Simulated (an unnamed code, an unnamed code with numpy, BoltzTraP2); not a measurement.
**Band extrema and thermoelectric coefficients of ZrSeS**

Wanted: the gap, valleys, effective masses and constant-relaxation-time transport of ZrSeS.

Main program and level: unnamed code; DFT LDA, scalar-relativistic, plane waves, PAW.

This is a report of a sequence of runs, with most program output left out.

## Step 1: Starting point

Symmetry: P3m1, No. 156, trigonal system. Conventional cell: a = 3.750 Å, b = 3.750 Å, c = 6.235 Å, α = 90.00°, β = 90.00°, γ = 120.00°. Nearest to Zr lie 3 S at 2.57 Å and 3 Se at 2.70 Å. Nearest to Se lie 3 Zr at 2.70 Å. S has 3 Zr at 2.57 Å nearest. Farther neighbours and most contacts between anions are not listed.

## Step 2: A first look on a coarse mesh

A cheap first run: it tells metal from semiconductor and sets the mesh and the occupations of what follows.

input.yaml

```yaml
crystal:
  lattice:
    - [3.750024, 0.0, 0.0]
    - [-1.875012, 3.247616, 0.0]
    - [0.0, 0.0, 6.234821]
  atoms:
    - { symbol: Zr, position: [0.0, 0.0, 0.01251] }
    - { symbol: Se, position: [0.666667, 0.333333, 0.753378] }
    - { symbol: S, position: [0.333333, 0.666667, 0.234112] }
kpoints:
  mp_grid: { grid: [6, 6, 4] }
hamiltonian:
  xc: lda
scf:
  occupations: { method: gaussian, width: 0.1 }
output:
  forces: true
  stress: true
  eigenvalues: true
```

On the command line:

```
$ dft run input.yaml --threads 2 --pin off --max-ram 5120MiB --backend cpu --events-out ev --progress --plain --runs-dir out
```

It took 2.5 s on 2 threads of INTEL XEON PLATINUM 8581C at 2.10GHz (Emerald Rapids), shared host; peak memory 0.44 GiB.

This step gave:

| Property | Result |
| --- | --- |
| free energy | -10334.5484 eV |
| pressure | -4.322 GPa |
| energy per atom | -3444.8495 eV |
| volume per atom | 25.31 Å³ |
| VBM k | 0, 0, 0 |
| CBM k | 0, -0.5, -0.5 |
| gap on the ground-state mesh | 0.5742 eV |
| direct gap on the ground-state mesh | 1.164 eV |

Force by atom:

| atom | x (eV/Å) | y (eV/Å) | z (eV/Å) | size |
| --- | --- | --- | --- | --- |
| Zr1 | 0.000 | 0.000 | 0.070 | 0.070 |
| Se2 | 0.000 | 0.000 | 0.268 | 0.268 |
| S3 | 0.000 | 0.000 | -0.338 | 0.338 |

The cell starts stretched (-4.3 GPa), and the mesh shows a gap of 0.57 eV.

## Step 3: Relaxation, smearing width 0.02 eV

Band edges move by tens of meV for each per cent of volume, so cell and ions are relaxed before anything is read from the bands.

input.yaml, the sections that differ from step 2:

```yaml
kpoints:
  mp_grid: { grid: [12, 12, 6] }
scf:
  occupations: { method: gaussian, width: 0.02 }
relax:
  adjacent_minimum: "off"
  f_tol: 0.005
  max_steps: 80
  cell: { stress_tol: 0.05 }
# crystal, hamiltonian, output: as in step 2
```

Run time: 41 s. Hardware: 2 threads; peak memory 0.59 GiB.

Relaxation path:

| step | energy less that of the first step (eV) | largest force component (eV/Å) | pressure (GPa) | volume (Å³) |
| --- | --- | --- | --- | --- |
| 1 | 0.0000 | 0.3303 | -4.41 | 75.93 |
| 2 | -0.0482 | 0.4165 | 3.44 | 66.65 |
| 3 | -0.0919 | 0.0277 | -0.33 | 68.28 |
| 4 | -0.0968 | 0.0186 | -0.03 | 66.88 |
| 5 | -0.0968 | 0.0089 | 0.00 | 67.02 |
| 6 | -0.0968 | 0.0008 | 0.00 | 66.97 |
| 7* | -0.0957 | 0.0009 | -0.01 | 66.97 |

Relaxation steps marked * repeat the geometry before them on a plane-wave basis chosen anew for their cell, so energy and pressure can jump there.

The run keeps the 6 symmetry operations that it works with, so distortions that break them were not tested.

| conventional cell, symmetrised | before | after | change |
| --- | --- | --- | --- |
| a (Å) | 3.750 | 3.646 | -2.8 % |
| b (Å) | 3.750 | 3.646 | -2.8 % |
| c (Å) | 6.235 | 5.819 | -6.7 % |
| volume (Å³/atom) | 25.31 | 22.32 | -11.8 % |

The atoms that moved most (Å, as changes of fractional coordinates times the final cell):

| atom | dx | dy | dz | length |
| --- | --- | --- | --- | --- |
| Se2 | 0.000 | 0.000 | -0.119 | 0.119 |
| S3 | 0.000 | 0.000 | 0.114 | 0.114 |

Final coordinates:

```xyz
3
Lattice="3.6456 0.0000 0.0000 -1.8228 3.1572 0.0000 0.0000 0.0000 5.8185" Properties=species:S:1:pos:R:3 pbc="T T T"
Zr    0.0000    0.0000    0.0776
Se    1.8228    1.0524    4.2649
S     0.0000    2.1048    1.4760
```

Numbers from this step:

```
free energy                         : -10334.6595 eV
pressure                            : -0.009246 GPa
energy per atom                     : -3444.8865 eV
volume per atom                     : 22.32 Å³
gap on the ground-state mesh        : 0.2515 eV
direct gap on the ground-state mesh : 1.111 eV
```

The relaxation ends with a largest force component of 8.6e-4 eV/Å and a pressure of -0.01 GPa.

## Step 4: Relaxing the structure, smearing width 0.01 eV

This relaxation starts from the cell in which the run before ended, with a plane-wave basis chosen for that cell.

input.yaml, the sections that differ from step 3:

```yaml
crystal:
  lattice:
    - [3.6456244234, 0.0, 0.0]
    - [-1.8228122117, 3.1572033634, 0.0]
    - [0.0, 0.0, 5.8185131098]
  atoms:
    - { symbol: Zr, position: [0.0, 0.0, 0.0133372667] }
    - { symbol: Se, position: [0.6666666667, 0.3333333333, 0.7329961188] }
    - { symbol: S, position: [0.3333333333, 0.6666666667, 0.2536666145] }
scf:
  occupations: { method: gaussian, width: 0.01 }
output:
  forces: true
  stress: true
  eigenvalues: true
  write_density: true
  write_potential: true
  elf: true
  volumetric_format: npy
# kpoints, hamiltonian, relax: as in step 3
```

The job ended after 9.5 s (2 threads; peak memory 0.55 GiB; 19 s of CPU time).

Little changed from the start: no atom moved by 0.005 Å and no cell edge by 0.1 %.

Numbers from this step:

| Property | Result |
| --- | --- |
| pressure | -0.009244 GPa |

## Step 5: Tight relaxation

The runs that follow take small differences, which need a base closer to rest than an ordinary relaxation gives.

input.yaml, the sections that differ from step 4:

```yaml
scf:
  occupations: { method: fixed }
output:
  forces: true
  stress: true
  eigenvalues: true
relax:
  adjacent_minimum: "off"
  f_tol: 0.001
  max_steps: 60
  cell: { stress_tol: 0.01 }
# crystal, kpoints, hamiltonian: as in step 4
```

Wall time 18 s (2 threads); peak memory 0.53 GiB.

Little changed from the start: no atom moved by 0.005 Å and no cell edge by 0.1 %.

This step gave:

* pressure: 0.002419 GPa
* gap on the ground-state mesh: 0.2510 eV

## Step 6: Bands over the whole zone

Transport needs the bands over the whole zone. They are solved at fixed density on 18×18×10 points, with empty bands.

input.yaml

```yaml
crystal:
  lattice:
    - [3.6454735524, 0.0, 0.0]
    - [-1.8227367762, 3.1570727052, 0.0]
    - [0.0, 0.0, 5.8171555964]
  atoms:
    - { symbol: Zr, position: [0.0, 0.0, 0.013342499] }
    - { symbol: Se, position: [0.6666666667, 0.3333333333, 0.7329348132] }
    - { symbol: S, position: [0.3333333333, 0.6666666667, 0.2537226878] }
kpoints:
  mp_grid: { grid: [12, 12, 6] }
  band_path:
    path:
      - [[0.0, 0.0, 0.0], [0.5, 0.0, 0.0], [0.33333333, 0.33333333, 0.0], [0.0, 0.0, 0.0], [0.0, 0.0, 0.5], [0.5, 0.0, 0.5], [0.33333333, 0.33333333, 0.5], [0.0, 0.0, 0.5]]
      - [[0.5, 0.0, 0.5], [0.5, 0.0, 0.0]]
      - [[0.33333333, 0.33333333, 0.5], [0.33333333, 0.33333333, 0.0]]
    npoints: 8
hamiltonian:
  xc: lda
scf:
  occupations: { method: gaussian, width: 0.01 }
  n_extra_bands: 9
output:
  eigenvalues: true
  boltztrap: { nscf_kmesh: [18, 18, 10] }
checkpoint:
  read: start.run
  write: ck
  compress: false
  write_wavefunctions: false
  write_every: 100000
```

The job ended after 14 s (2 threads; peak memory 0.58 GiB).

Electronic bands along the path, in eV, zero at the Fermi level of the run; v1 is the highest filled band, c1 the lowest empty one:

| point | v4 | v3 | v2 | v1 | c1 | c2 | c3 | c4 |
| --- | --- | --- | --- | --- | --- | --- | --- | --- |
| Γ | -3.21 | -0.15 | -0.12 | -0.12 | 0.99 | 0.99 | 1.52 | 4.27 |
| halfway | -2.97 | -2.91 | -1.23 | -0.96 | 0.72 | 2.13 | 2.28 | 4.55 |
| M | -3.10 | -2.96 | -2.50 | -1.51 | 0.36 | 2.76 | 3.15 | 5.04 |
| halfway | -3.03 | -2.86 | -2.58 | -2.02 | 1.28 | 2.61 | 2.90 | 4.48 |
| K | -3.83 | -2.87 | -2.43 | -1.92 | 1.76 | 2.45 | 2.89 | 4.30 |
| halfway | -3.24 | -2.91 | -1.97 | -1.01 | 1.12 | 1.98 | 2.72 | 3.85 |
| Γ | -3.21 | -0.15 | -0.12 | -0.12 | 0.99 | 0.99 | 1.52 | 4.27 |
| halfway | -3.18 | -1.31 | -0.25 | -0.25 | 0.96 | 0.96 | 1.89 | 4.57 |
| A | -3.15 | -2.60 | -0.37 | -0.37 | 0.93 | 0.93 | 2.01 | 4.89 |
| halfway | -3.01 | -2.50 | -1.31 | -1.19 | 0.67 | 2.25 | 2.70 | 3.99 |
| L | -3.18 | -2.90 | -1.11 | -1.08 | 0.13 | 2.76 | 3.10 | 4.54 |
| halfway | -3.17 | -2.85 | -2.06 | -1.55 | 0.85 | 2.62 | 2.72 | 4.34 |
| H | -3.63 | -2.81 | -2.27 | -2.26 | 1.82 | 2.06 | 2.17 | 5.07 |
| halfway | -3.00 | -2.33 | -1.93 | -1.28 | 1.36 | 1.59 | 2.98 | 4.13 |
| A | -3.15 | -2.60 | -0.37 | -0.37 | 0.93 | 0.93 | 2.01 | 4.89 |
| jump to L | -3.18 | -2.90 | -1.11 | -1.08 | 0.13 | 2.76 | 3.10 | 4.54 |
| halfway | -3.08 | -2.86 | -1.80 | -1.29 | 0.30 | 2.76 | 3.13 | 4.90 |
| M | -3.10 | -2.96 | -2.50 | -1.51 | 0.36 | 2.76 | 3.15 | 5.04 |
| jump to H | -3.63 | -2.81 | -2.27 | -2.26 | 1.82 | 2.06 | 2.17 | 5.07 |
| halfway | -4.00 | -2.54 | -2.35 | -2.29 | 1.79 | 2.23 | 2.49 | 4.71 |
| K | -3.83 | -2.87 | -2.43 | -1.92 | 1.76 | 2.45 | 2.89 | 4.30 |

The path shows an indirect gap of 0.25 eV (valence top at Γ, conduction bottom at L). The least direct gap is 1.11 eV.

## Step 7: Curvature at the band edges

Central differences along 13 directions give the curvature at each extremum. Two step lengths are used, which the caption names.

input.yaml, the sections that differ from step 6:

```yaml
kpoints:
  mp_grid: { grid: [12, 12, 6] }
output:
  eigenvalues: true
  eigenstates:
    kpoints:
      - [0.0, -0.5, -0.5]
      - [0.004641561, -0.502320781, -0.5]
      - [0.0, -0.49598029, -0.5]
      - [0.0, -0.5, -0.492593367]
      - [0.003282079, -0.498798676, -0.5]
      - [0.003282079, -0.504483404, -0.5]
      - [0.003282079, -0.50164104, -0.49476272]
      - [0.003282079, -0.50164104, -0.50523728]
      [... 151 more points cut here ...]
# crystal, hamiltonian, scf, checkpoint: as in step 6
```

Elapsed: 8.5 s, on 2 threads; peak memory 0.53 GiB.

This step gave:

```
gap                             : 0.251 eV
least direct gap at the extrema : 1.111 eV
```

Principal masses from central differences at 0.008 and 0.03 1/Å; none where several bands meet, where no mass tensor could be fitted or where the gap at the point is too small for a parabola. Band extrema:

| band | point | k1 | k2 | k3 | valleys in the zone | degeneracy | E - E_VBM (eV) | direct gap there (eV) | m1 (m_e) | m2 (m_e) | m3 (m_e) | DOS mass of one valley (m_e) | conductivity mass (m_e) | non-parabolicity (1/eV) |
| --- | --- | --- | --- | --- | --- | --- | --- | --- | --- | --- | --- | --- | --- | --- |
| conduction | L | 0 | -0.5 | -0.5 | 3 | 1 | 0.251 | 1.21 | 0.233 | 0.515 | 2.71 | 0.687 | 0.454 | - |
| conduction | A | 0 | 0 | -0.5 | 1 | 2 | 1.059 | 1.307 | - | - | - | - | - | - |
| valence | Γ | 0 | 0 | 0 | 1 | 2 | 0 | 1.111 | - | - | - | - | - | - |

Cartesian directions of the cell. Directional masses, by row:

| band | point | branch from the edge | offset from the edge (eV) | m along 100 (m_e) | m along 010 (m_e) | m along 001 (m_e) | m along 110 (m_e) | m along 101 (m_e) | m along 011 (m_e) | m along 111 (m_e) |
| --- | --- | --- | --- | --- | --- | --- | --- | --- | --- | --- |
| conduction | L | 1 | 0 | 0.233 | 0.997 | 0.774 | 0.377 | 0.357 | 2.58 | 0.592 |
| conduction | A | 1 | 0 | 0.481 | 0.482 | 8.41 | 0.481 | 0.951 | 1.12 | 0.661 |
| conduction | A | 2 | 0 | 0.278 | 0.278 | 8.41 | 0.278 | 0.525 | 0.488 | 0.428 |
| valence | Γ | 1 | 0 | 0.273 | 0.274 | 1.7 | 0.274 | 0.524 | 0.661 | 0.346 |
| valence | Γ | 2 | 0 | 0.166 | 0.167 | 1.7 | 0.167 | 0.276 | 0.252 | 0.248 |
| valence | Γ | 3 | 0.0211 | 0.489 | 0.49 | 0.155 | 0.49 | 0.238 | 0.238 | 0.29 |

The band alignment (eV, zero at the valence-band maximum):

|  | energy (eV) |
| --- | --- |
| conduction L | 0.25 |
| conduction A | 1.06 |
| conduction A | 1.06 |
| valence Γ | 0.00 |
| valence Γ | 0.00 |
| valence Γ | -0.02 |

The refined gap is 0.251 eV, within a few meV of the value on the ground-state mesh.

## Step 8: Boltzmann transport at constant relaxation time

Boltzmann transport with one relaxation time: doping only moves the chemical potential, and τ drops out of the Seebeck and Hall coefficients.

This step: DFT LDA, scalar-relativistic, plane waves, PAW (unnamed code with numpy post-processing).

Numbers from this step:

| Item | Value |
| --- | --- |
| hole density-of-states mass at 300 K | 1.34 m_e, all valleys |
| electron density-of-states mass at 300 K | 1.53 m_e, all valleys; rough where light |
| gap used | 0.251 eV |

Rigid bands, constant relaxation time; rows that the mesh does not resolve are left out; y agrees with x. Transport, by row, the first 40 of 48 rows:

| T (K) | doping (cm^-3, + holes) | mu - E_VBM (eV) | S x (uV/K) | S z (uV/K) | sigma/tau x (1/(Ω m s)) | sigma/tau z (1/(Ω m s)) | kappa_e/tau x (W/(m K s)) | kappa_e/tau z (W/(m K s)) | S² sigma/tau x (W/(m K² s)) | S² sigma/tau z (W/(m K² s)) | R_H, B along z (cm³/C) | Lorenz number (1e-8 V²/K²) | conductivity mass (m_e) | minority/majority carriers | mean S with tau ~ 1/DOS (uV/K) |
| --- | --- | --- | --- | --- | --- | --- | --- | --- | --- | --- | --- | --- | --- | --- | --- |
| 300 | -1.00e21 | 0.4446 | -69.5 | -29.9 | 5.88e19 | 1.37e19 | 4.33e14 | 8.77e13 | 2.84e11 | 1.22e10 | -0.00301 | 2.42 | 0.644 | 1.30e-9 | -18.7 |
| 300 | -3.00e20 | 0.3446 | -107.7 | -83.6 | 1.89e19 | 6.51e18 | 1.31e14 | 3.76e13 | 2.19e11 | 4.55e10 | -0.0113 | 2.26 | 0.573 | 2.10e-7 | -55.9 |
| 300 | -1.00e20 | 0.2874 | -171.7 | -153.8 | 6.60e18 | 2.55e18 | 4.20e13 | 1.35e13 | 1.95e11 | 6.04e10 | -0.0355 | 2.06 | 0.536 | 5.80e-6 | -116.8 |
| 300 | -3.00e19 | 0.2445 | -262.1 | -246.3 | 2.03e18 | 8.16e17 | 1.23e13 | 4.18e12 | 1.39e11 | 4.95e10 | -0.12 | 1.97 | 0.52 | 1.00e-4 | -204.6 |
| 300 | -1.00e19 | 0.2125 | -351.8 | -334.7 | 6.83e17 | 2.78e17 | 4.28e12 | 1.70e12 | 8.45e10 | 3.11e10 | -0.36 | 2.08 | 0.515 | 0.001 | -292.6 |
| 300 | -3.00e18 | 0.1804 | -443.4 | -404.9 | 2.09e17 | 8.71e16 | 2.07e12 | 1.53e12 | 4.12e10 | 1.43e10 | -1.15 | 3.74 | 0.508 | 0.012 | -377.7 |
| 300 | -1.00e18 | 0.1538 | -463.4 | -302.4 | 8.02e16 | 3.74e16 | 2.70e12 | 2.79e12 | 1.72e10 | 3.42e9 | -2.49 | 13.8 | - | 0.092 | -361.6 |
| 300 | -1.00e17 | 0.1267 | -193 | 184.7 | 4.05e16 | 2.98e16 | 4.67e12 | 3.43e12 | 1.51e9 | 1.02e9 | 0.575 | 38.4 | - | 0.74 | -11.1 |
| 300 | 1.00e17 | 0.119 | -36 | 315.6 | 3.85e16 | 3.36e16 | 4.89e12 | 3.08e12 | 49800000 | 3.35e9 | 3.54 | 38.8 | - | 0.74 | 133.2 |
| 300 | 1.00e18 | 0.0919 | 379 | 480.4 | 6.03e16 | 7.54e16 | 3.33e12 | 1.66e12 | 8.66e9 | 1.74e10 | 7.45 | 14.2 | - | 0.092 | 397.5 |
| 300 | 3.00e18 | 0.0652 | 416.7 | 433.9 | 1.50e17 | 2.02e17 | 2.09e12 | 1.47e12 | 2.60e10 | 3.80e10 | 3.52 | 3.76 | 0.512 | 0.012 | 379.3 |
| 300 | 1.00e19 | 0.0326 | 334.6 | 336.9 | 4.87e17 | 6.68e17 | 3.34e12 | 3.45e12 | 5.46e10 | 7.59e10 | 1.11 | 2.05 | 0.515 | 0.001 | 288.1 |
| 300 | 3.00e19 | -7.00e-4 | 246.3 | 243.5 | 1.47e18 | 2.04e18 | 9.31e12 | 1.03e13 | 8.89e10 | 1.21e11 | 0.371 | 1.94 | 0.51 | 9.40e-5 | 199.2 |
| 300 | 1.00e20 | -0.0479 | 158.3 | 144.2 | 4.95e18 | 6.95e18 | 3.26e13 | 3.66e13 | 1.24e11 | 1.45e11 | 0.11 | 2.01 | 0.502 | 4.50e-6 | 111.6 |
| 300 | 3.00e20 | -0.116 | 96.1 | 70 | 1.54e19 | 1.86e19 | 1.06e14 | 1.14e14 | 1.42e11 | 9.12e10 | 0.0324 | 2.2 | 0.513 | 1.10e-7 | 52.8 |
| 300 | 1.00e21 | -0.2488 | 51 | 33.1 | 5.47e19 | 4.25e19 | 3.83e14 | 3.03e14 | 1.42e11 | 4.66e10 | 0.00835 | 2.35 | 0.557 | 1.90e-10 | 25.4 |
| 600 | -1.00e21 | 0.4251 | -124.8 | -66.1 | 5.80e19 | 1.18e19 | 7.58e14 | 1.25e14 | 9.03e11 | 5.16e10 | -0.00291 | 2.14 | 0.661 | 3.00e-5 | -59.6 |
| 600 | -3.00e20 | 0.3138 | -193.5 | -140.9 | 1.82e19 | 5.16e18 | 2.50e14 | 5.31e13 | 6.83e11 | 1.02e11 | -0.0106 | 2.21 | 0.61 | 8.60e-4 | -115.4 |
| 600 | -1.00e20 | 0.2396 | -265.5 | -200.4 | 6.34e18 | 2.03e18 | 1.10e14 | 4.36e13 | 4.47e11 | 8.16e10 | -0.0315 | 2.98 | 0.581 | 0.011 | -180.2 |
| 600 | -3.00e19 | 0.1761 | -290.6 | -116.3 | 2.30e18 | 9.12e17 | 1.10e14 | 7.53e13 | 1.94e11 | 1.23e10 | -0.0662 | 8.95 | - | 0.11 | -170.9 |
| 600 | -1.00e19 | 0.14 | -194.1 | 77.7 | 1.46e18 | 8.06e17 | 1.48e14 | 8.54e13 | 5.51e10 | 4.86e9 | -0.0194 | 17.1 | - | 0.42 | -43 |
| 600 | -3.00e18 | 0.1241 | -106.6 | 163.4 | 1.31e18 | 8.72e17 | 1.61e14 | 8.03e13 | 1.49e10 | 2.33e10 | 0.0488 | 19.2 | - | 0.77 | 38.5 |
| 600 | -1.00e18 | 0.1194 | -76.6 | 184.9 | 1.29e18 | 9.06e17 | 1.63e14 | 7.80e13 | 7.56e9 | 3.10e10 | 0.0734 | 19.4 | - | 0.91 | 62.4 |
| 600 | -1.00e17 | 0.1173 | -62.7 | 193.9 | 1.28e18 | 9.23e17 | 1.64e14 | 7.68e13 | 5.03e9 | 3.47e10 | 0.0849 | 19.4 | - | 0.99 | 73 |
| 600 | 1.00e17 | 0.1168 | -59.6 | 195.8 | 1.28e18 | 9.27e17 | 1.64e14 | 7.66e13 | 4.54e9 | 3.56e10 | 0.0875 | 19.4 | - | 0.99 | 75.3 |
| 600 | 1.00e18 | 0.1147 | -45.4 | 204.3 | 1.28e18 | 9.46e17 | 1.65e14 | 7.54e13 | 2.63e9 | 3.95e10 | 0.099 | 19.3 | - | 0.91 | 85.5 |
| 600 | 3.00e18 | 0.11 | -13.9 | 221.2 | 1.27e18 | 9.94e17 | 1.65e14 | 7.26e13 | 2.46e8 | 4.86e10 | 0.124 | 18.9 | - | 0.77 | 107.2 |
| 600 | 1.00e19 | 0.094 | 88.3 | 261 | 1.33e18 | 1.21e18 | 1.58e14 | 6.29e13 | 1.04e10 | 8.26e10 | 0.197 | 16.2 | - | 0.42 | 167.3 |
| 600 | 3.00e19 | 0.057 | 231.9 | 276.4 | 1.94e18 | 2.13e18 | 1.19e14 | 4.81e13 | 1.04e11 | 1.63e11 | 0.22 | 7.92 | - | 0.11 | 220.8 |
| 600 | 1.00e20 | -0.0103 | 235.4 | 209.9 | 5.24e18 | 6.06e18 | 9.61e13 | 6.69e13 | 2.91e11 | 2.67e11 | 0.0942 | 2.61 | 0.516 | 0.0097 | 176.7 |
| 600 | 3.00e20 | -0.0948 | 165 | 129.3 | 1.57e19 | 1.64e19 | 2.06e14 | 1.79e14 | 4.29e11 | 2.73e11 | 0.0306 | 2.06 | 0.53 | 6.40e-4 | 105.4 |
| 600 | 1.00e21 | -0.2388 | 91.8 | 65.9 | 5.41e19 | 4.12e19 | 6.86e14 | 5.36e14 | 4.55e11 | 1.79e11 | 0.00849 | 2.13 | 0.566 | 1.20e-5 | 51.1 |
| 900 | -1.00e21 | 0.3968 | -163 | -95 | 5.65e19 | 1.01e19 | 1.02e15 | 1.72e14 | 1.50e12 | 9.08e10 | -0.00283 | 1.99 | 0.688 | 0.0013 | -95.3 |
| 900 | -3.00e20 | 0.2672 | -233.6 | -129.9 | 1.82e19 | 4.43e18 | 5.11e14 | 1.90e14 | 9.96e11 | 7.48e10 | -0.009 | 3.29 | 0.634 | 0.022 | -138.1 |
| 900 | -1.00e20 | 0.1825 | -226.6 | -11.5 | 8.11e18 | 2.80e18 | 6.10e14 | 2.91e14 | 4.17e11 | 3.68e8 | -0.0121 | 8.83 | - | 0.17 | -90.3 |
| 900 | -3.00e19 | 0.1333 | -126.3 | 123.9 | 5.84e18 | 2.93e18 | 7.62e14 | 2.92e14 | 9.33e10 | 4.50e10 | 0.00551 | 13.8 | - | 0.55 | 16.5 |
| 900 | -1.00e19 | 0.117 | -73.5 | 160.2 | 5.55e18 | 3.17e18 | 7.91e14 | 2.77e14 | 3.00e10 | 8.13e10 | 0.0168 | 14.5 | - | 0.82 | 56.2 |
| 900 | -3.00e18 | 0.1112 | -53.2 | 171 | 5.50e18 | 3.28e18 | 7.96e14 | 2.70e14 | 1.55e10 | 9.60e10 | 0.0212 | 14.5 | - | 0.94 | 69.6 |
| 900 | -1.00e18 | 0.1095 | -47.3 | 173.9 | 5.49e18 | 3.32e18 | 7.97e14 | 2.69e14 | 1.23e10 | 1.00e11 | 0.0225 | 14.5 | - | 0.98 | 73.3 |
| 900 | -1.00e17 | 0.1088 | -44.6 | 175.2 | 5.48e18 | 3.34e18 | 7.98e14 | 2.68e14 | 1.09e10 | 1.02e11 | 0.023 | 14.5 | - | 1 | 75 |

Mean of the diagonal. Seebeck coefficient against p-type doping:

| p-type doping (cm^-3) | 300 K (μV/K) | 600 K (μV/K) | 900 K (μV/K) |
| --- | --- | --- | --- |
| 1.0e17 | 81.2 | 25.6 | 29.1 |
| 1.0e18 | 413 | 37.8 | 31.3 |
| 3.0e18 | 422 | 64.5 | 36.2 |
| 1.0e19 | 335 | 146 | 53 |
| 3.0e19 | 245 | 247 | 97.4 |
| 1.0e20 | 154 | 227 | 185 |
| 3.0e20 | 87.4 | 153 | 185 |
| 1.0e21 | 45 | 83.2 | 115 |

Table of density of states by energy, zero at the valence-band maximum; read off at these points:

| energy (eV) | density of states (states/eV/cell) |
| --- | --- |
| -1.50 | 2.62 |
| -1.40 | 2.86 |
| -1.30 | 3.07 |
| -1.28 | 3.32 |
| -1.20 | 3.08 |
| -1.10 | 2.69 |
| -1.00 | 2.29 |
| -0.90 | 1.37 |
| -0.80 | 1.22 |
| -0.70 | 1.08 |
| -0.60 | 0.901 |
| -0.50 | 0.711 |
| -0.40 | 0.573 |
| -0.30 | 0.529 |
| -0.20 | 0.381 |
| -0.10 | 0.247 |
| 0.00 | 0.03 |
| 0.10 | 0 |
| 0.20 | 0 |
| 0.30 | 0.195 |
| 0.40 | 0.443 |
| 0.50 | 1.02 |
| 0.60 | 1.11 |
| 0.70 | 1.25 |
| 0.80 | 1.34 |
| 0.90 | 1.55 |
| 1.00 | 1.61 |
| 1.10 | 2.21 |
| 1.20 | 2.71 |
| 1.28 | 2.81 |
| 1.30 | 2.74 |
| 1.40 | 1.89 |
| 1.50 | 1.28 |
| 1.60 | 1.30 |
| 1.62 | 1.41 |
| 1.70 | 1.29 |

The hot, lightly doped rows show conduction by both carriers. Its onset is set by the gap, which a semilocal level does not get right.

Settings: bands on 18×18×10 points, 1857 star functions (5 a point), sums on 99×99×50; no shift of the gap.

The thermal density-of-states mass of electrons, 1.5 mₑ, agrees with 1.4 mₑ from the curvature and the valley count.

[end of part 1 of 2]

[Launcher and loader lines and one remark on files are left out of these logs.]

[Logs are printed without paths, hosts, clocks, repeated set-up lines and the standing remarks that a program may print on its own settings, such as how far it seeks lower states.]

[Hosts, paths, dates, database ids (printed as entryN), source tags and the programs' standing remarks are cut or masked in the printed files.]
